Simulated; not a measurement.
Computed results, one entry a study.

### Dy (P6_3/mmc): phonon-mediated transition temperature

It takes space group P6_3/mmc (No. 194, hexagonal). The conventional cell has a = 3.612 Å, b = 3.612 Å, c = 5.601 Å, α = 90.00°, β = 90.00°, γ = 120.00°. Nearest to Dy lie 12 Dy at 3.49 to 3.61 Å.

```yaml
method: DFT PBE, scalar-relativistic, plane waves, norm-conserving pseudopotentials, 4f of the trivalent lanthanide in the core
program: unnamed code
settings_of_one_run: cutoff 625.862 eV, 18×18×9 k-mesh, Methfessel-Paxton occupations, smearing width 0.2 eV, 36×36×20 scattering mesh, 6×6×3 q-mesh
cost: 6 runs, 7.2 min in all on 1 × NVIDIA GB200 with 16 threads of Arm Neoverse V2, shared host (the runs of this entry)
notes: This run has no spin polarisation, although Dy can carry a moment. By the run’s own test λ is not converged in the fine mesh: it moves by 2 % between the two finest, and by up to 4 % in the other runs. The run’s transport test calls it not converged in the mesh; ρ(300 K) moves by 3 % in the component that moves most. μ* is a typed number, phonons are harmonic, and spin fluctuations are left out; at μ* = 0.13 McMillan’s formula turns 1 % in λ into about 2.5 % in Tc.
meshes: q 6×6×3, k 18×18×9, scattering 36×36×20
coupling_constant_lambda: 0.78
log_mean_phonon_energy_omega_log: 7.81 meV
allen_dynes_tc_at_mu_star_0p1: 4.2 K
allen_dynes_tc_at_mu_star_0p13: 3.34 K
anisotropic_eliashberg_tc_at_mu_star_0p1: 4.16 K
anisotropic_eliashberg_tc_at_mu_star_0p13: 3.25 K
```

In the last run (PBE, q 6×6×3, k 18×18×9, scattering 36×36×20), with λ = 0.78 and ħω_log = 7.81 meV, Tc at μ* = 0.13 is 3.2 K by McMillan's formula, 3.3 K by Allen and Dynes's and 3.2 K by the anisotropic Eliashberg equations. Raising μ* from 0.10 to 0.16 lowers the Allen–Dynes value from 4.2 to 2.6 K.

**Er (P6_3/mmc): Migdal–Eliashberg transition temperature**

It takes space group P6_3/mmc (No. 194, hexagonal). The conventional cell has a = 3.570 Å, b = 3.570 Å, c = 5.529 Å, α = 90.00°, β = 90.00°, γ = 120.00°. Nearest to Er lie 12 Er at 3.45 to 3.57 Å.

```xyz
2
Lattice="3.5703 0.0000 0.0000 -1.7851 3.0919 0.0000 0.0000 0.0000 5.5291" Properties=species:S:1:pos:R:3 pbc="T T T"
Er    0.0000    2.0613    1.3823
Er    1.7851    1.0306    4.1468
```

```yaml
method: DFT PBE, scalar-relativistic, plane waves, norm-conserving pseudopotentials, 4f of the trivalent lanthanide in the core
program: unnamed code
settings_of_one_run: cutoff 761.919 eV, 18×18×9 k-mesh, Methfessel-Paxton occupations, smearing width 0.2 eV, 24×24×16 scattering mesh, 3×3×3 q-mesh
cost: 5 runs, 2.2 min in all on 1 × NVIDIA GB200 with 16 threads of Arm Neoverse V2, shared host (the runs of this entry)
notes: This run has no spin polarisation, although Er can carry a moment. By the run’s own test λ is not converged in the fine mesh: it moves by 3 % between the two finest, and by up to 4 % in the other runs. The run’s transport test calls it not converged in the mesh; ρ(300 K) moves by 9 % in the component that moves most. μ* is a typed number, phonons are harmonic, and spin fluctuations are left out; at μ* = 0.13 McMillan’s formula turns 1 % in λ into about 3.5 % in Tc.
meshes: q 3×3×3, k 18×18×9, scattering 24×24×16
coupling_constant_lambda: 0.617
log_mean_phonon_energy_omega_log: 8.60 meV
allen_dynes_tc_at_mu_star_0p1: 2.55 K
allen_dynes_tc_at_mu_star_0p13: 1.82 K
anisotropic_eliashberg_tc_at_mu_star_0p1: 2.53 K
anisotropic_eliashberg_tc_at_mu_star_0p13: 1.78 K
```

In the last run (PBE, q 3×3×3, k 18×18×9, scattering 24×24×16), with λ = 0.62 and ħω_log = 8.60 meV, Tc at μ* = 0.13 is 1.8 K by McMillan's formula, 1.8 K by Allen and Dynes's and 1.8 K by the anisotropic Eliashberg equations. Raising μ* from 0.10 to 0.16 lowers the Allen–Dynes value from 2.5 to 1.2 K.

[Logs are printed without paths, hosts, clocks, repeated set-up lines and the standing remarks that a program may print on its own settings, such as how far it seeks lower states.]

[Hosts, paths, dates, database ids (printed as entryN), source tags and the programs' standing remarks are cut or masked in the printed files.]
